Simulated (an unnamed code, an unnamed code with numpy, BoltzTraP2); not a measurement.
# Strain and the band edges of Ca2AsI, part 2 of 2

What does a small strain do to the gap and valleys of Ca2AsI? The cell was relaxed beforehand at this level; its volume lies 8.7 % under that of the starting entry.

unnamed code; DFT LDA, scalar-relativistic, plane waves, PAW.

So far. Step 5 (Strained cell: uniform, -0.5 %): The pressure is 0.61 GPa.

### Step 9. Strained cell: along z, -0.5 %

The same strain reversed: the difference of the two runs gives the linear term.

The cell differs from the one that the last finished run ended in (a 7.648 → 7.580 Å, b 7.648 → 7.580 Å, c 7.648 → 7.580 Å, α 32.4 → 32.7°, β 32.4 → 32.7°, γ 32.4 → 32.7°).

The input, input.yaml:

```yaml
crystal:
  lattice:
    - [2.1338172981, 1.2319601529, 7.1683333112]
    - [-2.1338172981, 1.2319601529, 7.1683333112]
    - [0.0, -2.4639198214, 7.1683333936]
  atoms:
    - { symbol: Ca, position: [0.2326414727, 0.2326414727, 0.2326414727] }
    - { symbol: Ca, position: [0.7673585273, 0.7673585273, 0.7673585273] }
    - { symbol: As, position: [0.5, 0.5, 0.5] }
    - { symbol: I, position: [1.0, 0.0, 0.0] }
kpoints:
  mp_grid: { grid: [6, 6, 6] }
hamiltonian:
  xc: lda
scf:
  occupations: { method: gaussian, width: 0.01 }
  n_extra_bands: 8
output:
  forces: true
  stress: true
  eigenvalues: true
  eigenstates:
    kpoints: [[0.0, 0.5, 0.5], [0.5, 0.0, 0.5], [0.5, 0.5, 0.0], [0.0, 0.0, 0.0]]
  write_potential: true
  volumetric_format: npy
relax:
  adjacent_minimum: "off"
  f_tol: 0.002
  max_steps: 30
```

The run is started by

```bash
$ dft run input.yaml --threads 2 --pin off --max-ram 5120MiB --backend cpu --events-out ev --progress --plain --runs-dir out
```

Numbers of over 12 decimals in the logs are rounded to 6 here.

What it wrote:

```text
[...]
Crystal: 4 atoms, lattice volume = 113.064 Å³
Basis set: ecut = 420 eV, 2201 PW (Γ), FFT grids on a1−a2, a2, −a2+a3
Bands: 34, of which v1, the nominal top of the filled ones, is band 26 counted from 1 (25 counted from 0)
Symmetry: 12 space group operations
[...]
k-points: 32 of 216
[...]
--- Relaxed structure (4 steps of the walk, 3 accepted, 0 SCFs on fresh bases) ---
  F+E_penalty+E_count = -15680.65661555 eV   max|allowed force component| = 8.283e-7 eV/Å
  atoms:
    - { symbol: Ca, position: [0.232771, 0.232771, 0.232771] }
    - { symbol: Ca, position: [0.767229, 0.767229, 0.767229] }
    - { symbol: As, position: [0.500000, 0.500000, 0.5] }
    - { symbol: I, position: [1.0, 0.0, -5.551115123125783e-17] }
[key lines of the parts left out:]
SCF converged after 2 iterations
Free energy (F): -15680.656616 eV
Fermi energy:    8.342194 eV
P = ⅓ Tr σ = 0.1829 GPa (1.829 kbar)
```

Wall time 8.6 s (2 threads of Intel Xeon Platinum 8375C at 2.90GHz (Ice Lake), shared host); peak memory 0.5 GiB.

From the run's Fermi level; bands 1 to 26 are filled. Levels at the listed points:

```csv
k1,k2,k3,band 24 (eV),band 25 (eV),band 26 (eV),band 27 (eV),band 28 (eV),band 29 (eV)
0,0.5,0.5,-2.256,-1.097,-0.9365,0.6026,2.193,2.405
0.5,0,0.5,-2.256,-1.097,-0.9365,0.6026,2.193,2.405
0.5,0.5,0,-2.256,-1.097,-0.9365,0.6026,2.193,2.405
0,0,0,-1.117,-0.6026,-0.6026,1.645,2.223,2.223
```

### Step 10. Deformation potentials

Levels of different cells share no zero. Differences between bands need none; single edges are taken against a deep semicore band.

This step: DFT LDA, scalar-relativistic, plane waves, PAW (unnamed code with numpy post-processing).

Numbers from this step:

```yaml
modulus_for_uniform_scaling_voigt: 38.5 GPa
conduction_volume_potential: -0.222 eV, from the deepest semicore band
valence_volume_potential: -3.79 eV, from the deepest semicore band
longitudinal_constants: 77.1, 77.1, 57.4 GPa, along x, y and z of the run's Cartesian frame, ions relaxed
effective_acoustic_potentials: 0.25, 4.08 eV, electrons and holes, as the scattering model takes them: the volume part, with a shear part where a uniaxial potential or b and d were obtained; below cubic symmetry the r.m.s. over the strain directions that were run, each counted once
bulk_modulus: 37.8 GPa
volume_deformation_potential_of_the_gap: 3.568 eV, dE_gap/dlnV
pressure_coefficient_of_the_gap: -89.3 meV/GPa
```

Central differences at +-0.005; hydro per unit volume strain; mean over a degenerate set; potential at the nuclei: smooth potential under a Gaussian of 0.2 Å, mean over atoms; neither reference gives absolute potentials. Deformation, by row:

```
strain        band  point  kx (Å⁻¹)  ky (Å⁻¹)  kz (Å⁻¹)  dE/d(strain), from the electrostatic potential at the nuclei (eV)  the same from the deepest semicore band (eV)  lowest branch less the mean (eV)  highest branch less the mean (eV)
 hydro  conduction      F     0.736     0.425    -0.291                                                                  -                                        -0.222                                 -                                  -
 hydro     valence      Γ         0         0         0                                                                  -                                         -3.79                                 0                                  0
    xx  conduction      F     0.736     0.425    -0.291                                                                  -                                        -0.244                                 -                                  -
    xx  conduction      F         0     -0.85    -0.291                                                                  -                                        -0.467                                 -                                  -
    xx     valence      Γ         0         0         0                                                                  -                                        -4.591                            -2.482                              2.482
    zz  conduction      F     0.736     0.425    -0.291                                                                  -                                        -0.127                                 -                                  -
    zz     valence      Γ         0         0         0                                                                  -                                        -2.473                                 0                                  0
```

One per cent more volume, by uniform scaling, moves the gap of 1.22 eV by +36 meV.

### Step 11. Summary of results

```
modulus for uniform scaling (Voigt)     : 38.5 GPa
conduction volume potential             : -0.222 eV, from the deepest semicore band
valence volume potential                : -3.79 eV, from the deepest semicore band
longitudinal constants                  : 77.1, 77.1, 57.4 GPa, along x, y and z of the run's Cartesian frame, ions relaxed
effective acoustic potentials           : 0.25, 4.08 eV, electrons and holes, as the scattering model takes them: the volume part, with a shear part where a uniaxial potential or b and d were obtained; below cubic symmetry the r.m.s. over the strain directions that were run, each counted once
bulk modulus                            : 37.8 GPa
volume deformation potential of the gap : 3.568 eV, dE_gap/dlnV
pressure coefficient of the gap         : -89.3 meV/GPa
```

What this shows: The gap changes by 3.57 eV per unit of uniform volume strain, and by -89 meV per GPa of hydrostatic pressure. Uniform shrinking of the cell narrows the gap. Differences between bands need no reference. Shifts of a single edge depend on the reference, and the one used here is not absolute. Spin–orbit coupling is left out, which can shift and split bands of the heavier elements. Below cubic symmetry pressure strains the axes unequally, so the pressure coefficient is built from the potentials along the axes and differs from −a/B.

[Launcher and loader lines and one remark on files are left out of these logs.]

[Logs are printed without paths, hosts, clocks, repeated set-up lines and the standing remarks that a program may print on its own settings, such as how far it seeks lower states.]

[Hosts, paths, dates, database ids (printed as entryN), source tags and the programs' standing remarks are cut or masked in the printed files.]
